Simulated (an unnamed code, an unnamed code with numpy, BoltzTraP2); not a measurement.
# Band extrema and thermoelectric coefficients of BaAlGeH, part 2 of 2

Aim: where do the bands of BaAlGeH have their extrema, how heavy are electrons and holes, and what Seebeck coefficient follows?

unnamed code; DFT PBEsol, scalar-relativistic, plane waves, PAW.

So far. Step 5 (Bands over the whole zone): The path shows an indirect gap of 0.73 eV (valence top at A, conduction bottom between L and M). The least direct gap is 1.33 eV. Step 8 (Effective masses): The refined gap is 0.683 eV, within a few meV of the value on the ground-state mesh. Spin–orbit coupling is left out, and with these heavy atoms it can move the edges and change the masses.

## 9. Boltzmann transport at constant relaxation time

Boltzmann transport with one relaxation time: doping only moves the chemical potential, and τ drops out of the Seebeck and Hall coefficients.

This step: DFT PBEsol, scalar-relativistic, plane waves, PAW (unnamed code with numpy post-processing).

Numbers from this step:

* hole density-of-states mass at 300 K: 1.42 m_e, all valleys
* electron density-of-states mass at 300 K: 1.24 m_e, all valleys; rough where light
* gap used: 0.6835 eV

Rigid bands, constant relaxation time; rows that the mesh does not resolve are left out; y agrees with x. Transport, by row, the first 40 of 48 rows:

| T (K) | doping (cm^-3, + holes) | mu - E_VBM (eV) | S x (uV/K) | S z (uV/K) | sigma/tau x (1/(Ω m s)) | sigma/tau z (1/(Ω m s)) | kappa_e/tau x (W/(m K s)) | kappa_e/tau z (W/(m K s)) | S² sigma/tau x (W/(m K² s)) | S² sigma/tau z (W/(m K² s)) | R_H, B along z (cm³/C) | Lorenz number (1e-8 V²/K²) | conductivity mass (m_e) | minority/majority carriers | mean S with tau ~ 1/DOS (uV/K) |
| --- | --- | --- | --- | --- | --- | --- | --- | --- | --- | --- | --- | --- | --- | --- | --- |
| 300 | -1.00e21 | 0.936 | -33.4 | -48.6 | 8.53e19 | 3.00e19 | 5.97e14 | 2.21e14 | 9.50e10 | 7.08e10 | -0.00478 | 2.35 | 0.422 | 8.00e-18 | -18.7 |
| 300 | -3.00e20 | 0.7953 | -83.1 | -83.1 | 3.11e19 | 9.24e18 | 1.93e14 | 6.30e13 | 2.15e11 | 6.38e10 | -0.0154 | 2.09 | 0.355 | 6.20e-15 | -59.6 |
| 300 | -1.00e20 | 0.7319 | -150.6 | -139.7 | 1.14e19 | 3.64e18 | 6.57e13 | 2.17e13 | 2.58e11 | 7.09e10 | -0.0448 | 1.93 | 0.32 | 2.20e-13 | -104.1 |
| 300 | -3.00e19 | 0.6866 | -239.3 | -225.6 | 3.57e18 | 1.21e18 | 1.99e13 | 6.59e12 | 2.05e11 | 6.15e10 | -0.147 | 1.85 | 0.304 | 4.10e-12 | -181.7 |
| 300 | -1.00e19 | 0.6538 | -328.7 | -314.5 | 1.21e18 | 4.17e17 | 6.65e12 | 2.20e12 | 1.31e11 | 4.13e10 | -0.439 | 1.82 | 0.298 | 4.40e-11 | -268 |
| 300 | -3.00e18 | 0.621 | -430.5 | -416.1 | 3.64e17 | 1.27e17 | 1.99e12 | 6.60e11 | 6.76e10 | 2.20e10 | -1.46 | 1.81 | 0.296 | 5.20e-10 | -368.7 |
| 300 | -1.00e18 | 0.5922 | -524.6 | -510.2 | 1.22e17 | 4.24e16 | 6.65e11 | 2.20e11 | 3.35e10 | 1.10e10 | -4.38 | 1.81 | 0.296 | 4.80e-9 | -462.5 |
| 300 | -1.00e17 | 0.5324 | -722.8 | -708.3 | 1.22e16 | 4.25e15 | 6.65e10 | 2.20e10 | 6.36e9 | 2.13e9 | -43.8 | 1.81 | 0.296 | 4.80e-7 | -660.5 |
| 300 | 1.00e17 | 0.1565 | 714.3 | 675 | 4.42e15 | 2.76e15 | 2.36e10 | 1.26e10 | 2.25e9 | 1.26e9 | 53.9 | 1.72 | 0.73 | 4.80e-7 | 677.3 |
| 300 | 1.00e18 | 0.0967 | 515.8 | 476.7 | 4.42e16 | 2.75e16 | 2.37e11 | 1.26e11 | 1.18e10 | 6.25e9 | 5.38 | 1.72 | 0.729 | 4.80e-9 | 478.8 |
| 300 | 3.00e18 | 0.0676 | 421.1 | 382.3 | 1.33e17 | 8.22e16 | 7.16e11 | 3.79e11 | 2.36e10 | 1.20e10 | 1.79 | 1.73 | 0.727 | 5.20e-10 | 384.2 |
| 300 | 1.00e19 | 0.0342 | 317.4 | 279.6 | 4.51e17 | 2.70e17 | 2.45e12 | 1.28e12 | 4.54e10 | 2.11e10 | 0.532 | 1.76 | 0.721 | 4.30e-11 | 280.5 |
| 300 | 3.00e19 | -0.001 | 223.2 | 188.6 | 1.40e18 | 7.82e17 | 7.87e12 | 4.02e12 | 6.99e10 | 2.78e10 | 0.173 | 1.84 | 0.707 | 3.60e-12 | 186.5 |
| 300 | 1.00e20 | -0.0563 | 127.1 | 103.2 | 5.02e18 | 2.31e18 | 3.13e13 | 1.46e13 | 8.11e10 | 2.46e10 | 0.0478 | 2.08 | 0.684 | 1.30e-13 | 89.2 |
| 300 | 3.00e20 | -0.1433 | 72.6 | 65.8 | 1.51e19 | 5.80e18 | 1.12e14 | 4.50e13 | 7.95e10 | 2.51e10 | 0.016 | 2.5 | 0.706 | 1.50e-15 | 22.2 |
| 300 | 1.00e21 | -0.2748 | 56.3 | 79 | 4.61e19 | 1.80e19 | 3.45e14 | 1.62e14 | 1.46e11 | 1.12e11 | 0.0104 | 2.58 | 0.768 | 2.80e-18 | -5.1 |
| 600 | -1.00e21 | 0.9271 | -67.7 | -98.5 | 8.23e19 | 3.12e19 | 1.05e15 | 4.76e14 | 3.78e11 | 3.03e11 | -0.00483 | 2.2 | 0.432 | 1.60e-9 | -40.2 |
| 600 | -3.00e20 | 0.7764 | -140.8 | -155.1 | 2.91e19 | 9.28e18 | 3.17e14 | 1.28e14 | 5.76e11 | 2.23e11 | -0.0157 | 1.88 | 0.376 | 9.80e-8 | -107.4 |
| 600 | -1.00e20 | 0.6925 | -224.5 | -229.9 | 1.03e19 | 3.28e18 | 1.05e14 | 4.18e13 | 5.19e11 | 1.73e11 | -0.0463 | 1.75 | 0.354 | 1.50e-6 | -181 |
| 600 | -3.00e19 | 0.6204 | -323.5 | -325.4 | 3.17e18 | 1.02e18 | 3.15e13 | 1.25e13 | 3.32e11 | 1.08e11 | -0.153 | 1.71 | 0.345 | 2.00e-5 | -274.9 |
| 600 | -1.00e19 | 0.5607 | -416.6 | -417.4 | 1.06e18 | 3.44e17 | 1.06e13 | 4.21e12 | 1.85e11 | 6.00e10 | -0.459 | 1.71 | 0.342 | 1.90e-4 | -366.3 |
| 600 | -3.00e18 | 0.4975 | -518.3 | -518.1 | 3.21e17 | 1.04e17 | 3.61e12 | 1.46e12 | 8.63e10 | 2.79e10 | -1.52 | 1.94 | 0.34 | 0.0022 | -466.8 |
| 600 | -1.00e18 | 0.4413 | -599.8 | -594.4 | 1.10e17 | 3.57e16 | 2.41e12 | 1.04e12 | 3.95e10 | 1.26e10 | -4.41 | 3.83 | 0.337 | 0.019 | -543.2 |
| 600 | -1.00e17 | 0.3567 | -470.2 | -375.1 | 2.60e16 | 9.14e15 | 5.90e12 | 2.52e12 | 5.74e9 | 1.29e9 | -13.6 | 39.1 | - | 0.5 | -334 |
| 600 | 1.00e17 | 0.3205 | -75.5 | 61.6 | 2.01e16 | 7.95e15 | 7.51e12 | 2.87e12 | 1.14e8 | 30100000 | -6.59 | 62 | - | 0.5 | 75.6 |
| 600 | 1.00e18 | 0.2358 | 540.6 | 538.7 | 5.08e16 | 2.39e16 | 3.53e12 | 1.27e12 | 1.49e10 | 6.93e9 | 4.62 | 11 | 0.686 | 0.019 | 499 |
| 600 | 3.00e18 | 0.1794 | 503 | 483.6 | 1.45e17 | 6.86e16 | 2.89e12 | 1.34e12 | 3.66e10 | 1.61e10 | 1.81 | 3.32 | 0.71 | 0.0021 | 439.6 |
| 600 | 1.00e19 | 0.1156 | 406.9 | 386.1 | 4.80e17 | 2.26e17 | 6.61e12 | 3.52e12 | 7.95e10 | 3.37e10 | 0.554 | 2.35 | 0.713 | 1.90e-4 | 340.2 |
| 600 | 3.00e19 | 0.0543 | 314.7 | 296.4 | 1.45e18 | 6.66e17 | 1.94e13 | 1.05e13 | 1.43e11 | 5.85e10 | 0.186 | 2.31 | 0.712 | 1.90e-5 | 246.4 |
| 600 | 1.00e20 | -0.0231 | 219 | 209.3 | 4.86e18 | 2.11e18 | 6.81e13 | 3.63e13 | 2.33e11 | 9.23e10 | 0.0572 | 2.43 | 0.715 | 1.30e-6 | 145.5 |
| 600 | 3.00e20 | -0.1156 | 150.6 | 160.3 | 1.43e19 | 5.81e18 | 2.14e14 | 1.13e14 | 3.24e11 | 1.49e11 | 0.0223 | 2.63 | 0.739 | 7.20e-8 | 64.1 |
| 600 | 1.00e21 | -0.2446 | 107.5 | 143.6 | 4.19e19 | 1.89e19 | 6.06e14 | 3.12e14 | 4.85e11 | 3.90e11 | 0.0105 | 2.47 | 0.823 | 1.80e-9 | 7.8 |
| 900 | -1.00e21 | 0.9102 | -100.1 | -142.4 | 7.83e19 | 3.29e19 | 1.41e15 | 7.30e14 | 7.83e11 | 6.67e11 | -0.00492 | 2.09 | 0.446 | 1.60e-6 | -63.6 |
| 900 | -3.00e20 | 0.7434 | -182.4 | -213.7 | 2.70e19 | 9.53e18 | 4.21e14 | 2.08e14 | 8.97e11 | 4.35e11 | -0.016 | 1.84 | 0.4 | 4.60e-5 | -143.5 |
| 900 | -1.00e20 | 0.6359 | -270.3 | -295.3 | 9.41e18 | 3.23e18 | 1.42e14 | 6.96e13 | 6.88e11 | 2.82e11 | -0.0476 | 1.78 | 0.383 | 5.50e-4 | -227.1 |
| 900 | -3.00e19 | 0.535 | -367.7 | -388.9 | 2.90e18 | 9.89e17 | 5.33e13 | 2.60e13 | 3.92e11 | 1.50e11 | -0.156 | 2.17 | 0.376 | 0.0067 | -321.8 |
| 900 | -1.00e19 | 0.4514 | -431.4 | -442.3 | 1.04e18 | 3.59e17 | 4.75e13 | 2.28e13 | 1.94e11 | 7.02e10 | -0.418 | 5.35 | - | 0.056 | -380.7 |
| 900 | -3.00e18 | 0.383 | -383.5 | -356.2 | 4.89e17 | 1.74e17 | 7.70e13 | 3.57e13 | 7.19e10 | 2.20e10 | -0.732 | 18.3 | - | 0.32 | -319.3 |
| 900 | -1.00e18 | 0.3543 | -287.9 | -232.5 | 3.85e17 | 1.42e17 | 9.44e13 | 4.24e13 | 3.20e10 | 7.67e9 | -0.713 | 28.2 | - | 0.67 | -219 |
| 900 | -1.00e17 | 0.3404 | -220.1 | -152 | 3.55e17 | 1.34e17 | 1.02e14 | 4.47e13 | 1.72e10 | 3.08e9 | -0.621 | 32.7 | - | 0.96 | -152.7 |

Mean of the diagonal. Seebeck coefficient against p-type doping:

| p-type doping (cm^-3) | 300 K (μV/K) | 600 K (μV/K) | 900 K (μV/K) |
| --- | --- | --- | --- |
| 1.0e17 | 701 | -29.8 | -180 |
| 1.0e18 | 503 | 540 | -94.4 |
| 3.0e18 | 408 | 497 | 91.4 |
| 1.0e19 | 305 | 400 | 364 |
| 3.0e19 | 212 | 309 | 380 |
| 1.0e20 | 119 | 216 | 299 |
| 3.0e20 | 70.3 | 154 | 225 |
| 1.0e21 | 63.9 | 120 | 162 |

Table of density of states by energy, zero at the valence-band maximum; read off at these points:

| energy (eV) | density of states (states/eV/cell) |
| --- | --- |
| -1.50 | 1.53 |
| -1.40 | 1.47 |
| -1.30 | 1.30 |
| -1.20 | 1.23 |
| -1.10 | 1.01 |
| -1.00 | 0.923 |
| -0.90 | 1.61 |
| -0.80 | 2.72 |
| -0.70 | 5.22 |
| -0.60 | 6.71 |
| -0.58 | 6.73 |
| -0.50 | 3.46 |
| -0.40 | 2.22 |
| -0.30 | 0.761 |
| -0.20 | 0.371 |
| -0.10 | 0.187 |
| 0.00 | 0.072 |
| 0.10 | 0 |
| 0.20 | 0 |
| 0.30 | 0 |
| 0.40 | 0 |
| 0.50 | 0 |
| 0.60 | 0 |
| 0.70 | 0.0810 |
| 0.80 | 0.36 |
| 0.90 | 0.451 |
| 1.00 | 0.583 |
| 1.10 | 0.75 |
| 1.20 | 1.07 |
| 1.30 | 1.11 |
| 1.40 | 1.15 |
| 1.50 | 1.25 |
| 1.60 | 1.51 |
| 1.70 | 1.91 |
| 1.78 | 2.01 |
| 1.80 | 1.81 |
| 1.90 | 1.59 |
| 2.00 | 1.69 |
| 2.10 | 1.66 |

The hot, lightly doped rows show conduction by both carriers. Its onset is set by the gap, which a semilocal level does not get right.

Settings: bands on 18×18×12 points, 2230 star functions (5 a point), sums on 96×96×70; no shift of the gap.

The thermal density-of-states mass of electrons, 1.2 mₑ, agrees with 1.1 mₑ from the curvature and the valley count.

## 10. The same bands in BoltzTraP2

A public code on the same bands checks the own sums.

This step: DFT PBEsol, scalar-relativistic, plane waves, PAW; rigid bands, constant relaxation time (BoltzTraP2 26.3.1).

Run with:

```sh
$ btp2 -vv -n 2 interpolate -m 8 -e -0.1 -E 0.1 boltztrap.boltztrap
$ btp2 -vv -n 2 integrate interpolation.bt2 300:1000:300
```

Run time: 3.3 s. Hardware: 2 threads of AMD EPYC 9R45, shared host; peak memory 0.68 GiB; 3.7 s of CPU time.

Resolved: 1.6 or more steps of the interpolation mesh to the thermal or Fermi wavevector, and some 400 points in the thermal shell; interpolated between the rows of .condtens and .halltens to the stated doping; y agrees with x. Transport, by row:

| T (K) | doping (cm^-3, + holes) | mu - E_VBM (eV) | S x (uV/K) | S z (uV/K) | sigma/tau x (1/(Ω m s)) | sigma/tau z (1/(Ω m s)) | kappa_e/tau x (W/(m K s)) | kappa_e/tau z (W/(m K s)) | R_H xyz, B along z (cm³/C) | resolved by the mesh |
| --- | --- | --- | --- | --- | --- | --- | --- | --- | --- | --- |
| 300 | -1.00e21 | 0.9363 | -33.3 | -52.5 | 8.58e19 | 2.98e19 | 5.94e14 | 2.19e14 | -0.00474 | no |
| 300 | -3.00e20 | 0.7954 | -79.9 | -84.5 | 3.15e19 | 9.17e18 | 1.89e14 | 6.27e13 | -0.0151 | no |
| 300 | -1.00e20 | 0.732 | -152.4 | -138.5 | 1.12e19 | 3.63e18 | 6.68e13 | 2.19e13 | -0.0454 | no |
| 300 | -3.00e19 | 0.6868 | -237.7 | -223.7 | 3.58e18 | 1.21e18 | 2.03e13 | 6.68e12 | -0.147 | no |
| 300 | -1.00e19 | 0.6538 | -328.7 | -311.4 | 1.21e18 | 4.21e17 | 6.54e12 | 2.26e12 | -0.44 | no |
| 300 | -1.00e18 | 0.5921 | -526.3 | -506.4 | 1.21e17 | 4.30e16 | 6.39e11 | 2.27e11 | -4.43 | no |
| 300 | 1.00e18 | 0.0953 | 520.2 | 470.2 | 4.46e16 | 2.94e16 | 2.29e11 | 1.34e11 | 5.33 | yes |
| 300 | 1.00e19 | 0.0329 | 321 | 274.3 | 4.56e17 | 2.85e17 | 2.38e12 | 1.36e12 | 0.525 | yes |
| 300 | 3.00e19 | -0.002 | 225.4 | 185.1 | 1.42e18 | 8.07e17 | 7.73e12 | 4.18e12 | 0.169 | yes |
| 300 | 1.00e20 | -0.0566 | 127.2 | 103 | 5.07e18 | 2.32e18 | 3.14e13 | 1.47e13 | 0.0466 | no |
| 300 | 3.00e20 | -0.1429 | 73 | 66.8 | 1.50e19 | 5.79e18 | 1.12e14 | 4.47e13 | 0.0151 | yes |
| 300 | 1.00e21 | -0.2747 | 53.6 | 79.6 | 4.49e19 | 1.78e19 | 3.53e14 | 1.62e14 | 0.00992 | yes |
| 600 | -1.00e21 | 0.9273 | -68 | -99.1 | 8.23e19 | 3.12e19 | 1.05e15 | 4.76e14 | -0.00482 | yes |
| 600 | -3.00e20 | 0.7766 | -140.5 | -155.4 | 2.90e19 | 9.26e18 | 3.17e14 | 1.28e14 | -0.0157 | no |
| 600 | -1.00e20 | 0.6926 | -224.4 | -229.7 | 1.03e19 | 3.28e18 | 1.05e14 | 4.20e13 | -0.0464 | yes |
| 600 | -3.00e19 | 0.6205 | -323.4 | -324.9 | 3.17e18 | 1.02e18 | 3.15e13 | 1.26e13 | -0.154 | yes |
| 600 | -1.00e19 | 0.5608 | -416.5 | -416.7 | 1.06e18 | 3.44e17 | 1.06e13 | 4.24e12 | -0.46 | yes |
| 600 | -1.00e18 | 0.4414 | -599.4 | -593 | 1.10e17 | 3.58e16 | 2.41e12 | 1.05e12 | -4.41 | yes |
| 600 | 1.00e18 | 0.2351 | 540.9 | 537 | 5.12e16 | 2.43e16 | 3.49e12 | 1.26e12 | 4.55 | yes |
| 600 | 1.00e19 | 0.115 | 407.5 | 384.5 | 4.83e17 | 2.30e17 | 6.56e12 | 3.57e12 | 0.546 | yes |
| 600 | 3.00e19 | 0.0538 | 315.1 | 295.2 | 1.46e18 | 6.74e17 | 1.93e13 | 1.06e13 | 0.183 | yes |
| 600 | 1.00e20 | -0.0234 | 219 | 208.9 | 4.88e18 | 2.12e18 | 6.78e13 | 3.65e13 | 0.0564 | yes |
| 600 | 3.00e20 | -0.1154 | 150.3 | 160.3 | 1.43e19 | 5.80e18 | 2.13e14 | 1.12e14 | 0.0223 | yes |
| 600 | 1.00e21 | -0.2445 | 107.2 | 143.4 | 4.17e19 | 1.89e19 | 6.10e14 | 3.12e14 | 0.0104 | yes |
| 900 | -1.00e21 | 0.9103 | -100.3 | -142.6 | 7.82e19 | 3.29e19 | 1.41e15 | 7.29e14 | -0.00492 | yes |
| 900 | -3.00e20 | 0.7435 | -182.5 | -214 | 2.69e19 | 9.52e18 | 4.21e14 | 2.08e14 | -0.0161 | yes |
| 900 | -1.00e20 | 0.636 | -270.3 | -295.4 | 9.40e18 | 3.22e18 | 1.42e14 | 6.97e13 | -0.0477 | yes |
| 900 | -3.00e19 | 0.5351 | -367.7 | -388.9 | 2.90e18 | 9.88e17 | 5.34e13 | 2.61e13 | -0.156 | yes |
| 900 | -1.00e19 | 0.4515 | -431.1 | -441.9 | 1.04e18 | 3.58e17 | 4.75e13 | 2.29e13 | -0.419 | yes |
| 900 | -1.00e18 | 0.3554 | -291.8 | -237.2 | 3.88e17 | 1.43e17 | 9.36e13 | 4.21e13 | -0.715 | no |
| 900 | 1.00e18 | 0.322 | -111.2 | -31.5 | 3.32e17 | 1.29e17 | 1.08e14 | 4.59e13 | -0.406 | no |
| 900 | 1.00e19 | 0.2259 | 352.6 | 387.2 | 5.24e17 | 2.33e17 | 7.48e13 | 2.95e13 | 0.448 | yes |
| 900 | 3.00e19 | 0.1421 | 376.2 | 388.1 | 1.35e18 | 6.12e17 | 5.22e13 | 2.46e13 | 0.23 | yes |
| 900 | 1.00e20 | 0.041 | 294.7 | 308 | 4.35e18 | 1.96e18 | 9.75e13 | 5.30e13 | 0.0759 | yes |
| 900 | 3.00e20 | -0.0639 | 217.6 | 240.1 | 1.25e19 | 5.63e18 | 2.63e14 | 1.38e14 | 0.0286 | yes |
| 900 | 1.00e21 | -0.1999 | 152.5 | 181.6 | 3.65e19 | 1.79e19 | 7.16e14 | 3.35e14 | 0.0114 | yes |

Where its mesh resolves the carriers it lies within 2 µV/K of the own sums, in the mean over directions.

## 11. Transport again, with the gap or the interpolation changed

Another number of star functions tests whether the interpolation has settled.

This step: DFT PBEsol, scalar-relativistic, plane waves, PAW (unnamed code with numpy post-processing).

This step gave:

* hole density-of-states mass at 300 K: 1.43 m_e, all valleys
* electron density-of-states mass at 300 K: 1.26 m_e, all valleys; rough where light

Mean of the diagonal. Seebeck coefficient against n-type doping:

| n-type doping (cm^-3) | 300 K (μV/K) | 600 K (μV/K) | 900 K (μV/K) |
| --- | --- | --- | --- |
| 1.0e17 | -717 | -436 | -196 |
| 1.0e18 | -519 | -597 | -268 |
| 3.0e18 | -425 | -517 | -373 |
| 1.0e19 | -323 | -416 | -434 |
| 3.0e19 | -234 | -323 | -374 |
| 1.0e20 | - | -225 | -278 |
| 3.0e20 | -82.5 | -145 | -192 |
| 1.0e21 | -38.6 | -77.8 | -114 |

Mean of the diagonal. Seebeck coefficient against p-type doping:

| p-type doping (cm^-3) | 300 K (μV/K) | 600 K (μV/K) | 900 K (μV/K) |
| --- | --- | --- | --- |
| 1.0e17 | 702 | -28.3 | -178 |
| 1.0e18 | 504 | 540 | -92.8 |
| 3.0e18 | 409 | 496 | 92.4 |
| 1.0e19 | 306 | 400 | 364 |
| 3.0e19 | 213 | 308 | 380 |
| 1.0e20 | 119 | 215 | 299 |
| 3.0e20 | 69.7 | 153 | 225 |
| 1.0e21 | 63.1 | 119 | 162 |

The hot, lightly doped rows show conduction by both carriers. Its onset is set by the gap, which a semilocal level does not get right.

Settings: bands on 18×18×12 points, 916 star functions (2 a point), sums on 70×70×50; no shift of the gap.

For p-type 1e18 cm⁻³ at 900 K the Seebeck coefficient goes from -94 to -93 µV/K.

## 12. What came out

| Item | Value |
| --- | --- |
| gap | 0.683 eV, indirect |
| valence-band maximum | A |
| conduction-band minimum | k = (0, 0.45, -0.17) |
| electron masses (mₑ) | 0.128, 0.315, 0.944 |
| electron valleys | 6 |
| hole masses along [100], from the top branch down (mₑ) |  |
| hole masses along [001], from the top branch down (mₑ) | 0.505 |
| Seebeck coefficient at 300 K, n-type 1e19 cm⁻³ (x, y, z) | -329, -329, -314 µV/K |
| Seebeck coefficient at 300 K, p-type 1e19 cm⁻³ (x, y, z) | 317, 317, 280 µV/K |

In words: BaAlGeH has an indirect gap of 0.68 eV at this level, from A to k = (0, 0.45, -0.17), with conductivity masses of 0.25 mₑ (from the curvature) for electrons and 0.73 mₑ (thermal average) for holes. The conduction valley is strongly anisotropic: its heaviest mass is 7.4 times its lightest. At 1e20 cm⁻³ and 300 K the power factor over τ is larger for electrons, by a factor of 3.1; equal relaxation times are assumed, which favours heavy bands. At low doping and high temperature, carriers excited across this gap cut the Seebeck coefficient and raise the Lorenz number. BoltzTraP2 and the finer own interpolation differ by 0 µV/K in the median over 26 shared points, 2 at most. Between 1e17 and 1e18 cm⁻³ the Seebeck coefficient of holes falls by 198 µV/K, the (k/e) ln 10 = 198 µV/K a decade of a non-degenerate gas. Semilocal functionals usually give gaps that are too small, and light masses that are too light along with them. Spin–orbit coupling is left out, which can shift and split bands of the heavier elements.

[Launcher and loader lines and one remark on files are left out of these logs.]

[Logs are printed without paths, hosts, clocks, repeated set-up lines and the standing remarks that a program may print on its own settings, such as how far it seeks lower states.]

[Hosts, paths, dates, database ids (printed as entryN), source tags and the programs' standing remarks are cut or masked in the printed files.]
